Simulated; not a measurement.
# Direct or indirect: TeWSe sheet (P3m1)

```
W Te Se
1.0
     3.43734    0.00000    0.00000
    -1.71867    2.97682    0.00000
     0.00000    0.00000   30.70784
W Te Se
1 1 1
Direct
  0.66667 0.33333 0.32162
  0.00000 0.00000 0.26064
  0.00000 0.00000 0.37449
```

Method: PBE, independent particles, without spin-orbit coupling, line width 0.15 eV (Gaussian). The band structure gives a fundamental gap of 1.35 eV. The spectrum of vertical transitions near the edge:

| E (eV) | absorbance (%), E ∥ xy |
| --- | --- |
| 0.90 | 0.00 |
| 1.02 | 0.01 |
| 1.14 | 0.11 |
| 1.26 | 0.89 |
| 1.38 | 2.67 |
| 1.50 | 3.96 |
| 1.62 | 4.24 |
| 1.74 | 4.50 |
| 1.86 | 6.09 |
| 1.98 | 9.97 |
| 2.10 | 13.39 |
| 2.22 | 13.66 |
| 2.34 | 12.56 |
| 2.46 | 11.33 |
| 2.58 | 11.30 |

(1) Is the gap direct or indirect, and about where do vertical transitions set in?

Answers

(1) Direct: the band path has its least direct gap at the fundamental one, 1.35 eV, and the curves rise from there. Lines are broadened by 0.15 eV, which spreads the edge.

Cells made by substitution are models, which may or may not match a known phase.

Measured cost of the runs behind these results (PBE, TeWSe, 3 atoms, k-mesh 8×8×1, cutoff 420 eV), all on 4 threads of Intel Xeon Platinum 8259CL at 2.50GHz (Skylake/Cascade Lake), shared host:

| run | dense mesh | wall time |
| --- | --- | --- |
| cell relaxation | – | 18 s |
| SCF and bands | – | 8.6 s |
| SCF and optical response | 21×21×1 | 86 s |

[Logs are printed without paths, hosts, clocks, repeated set-up lines and the standing remarks that a program may print on its own settings, such as how far it seeks lower states.]
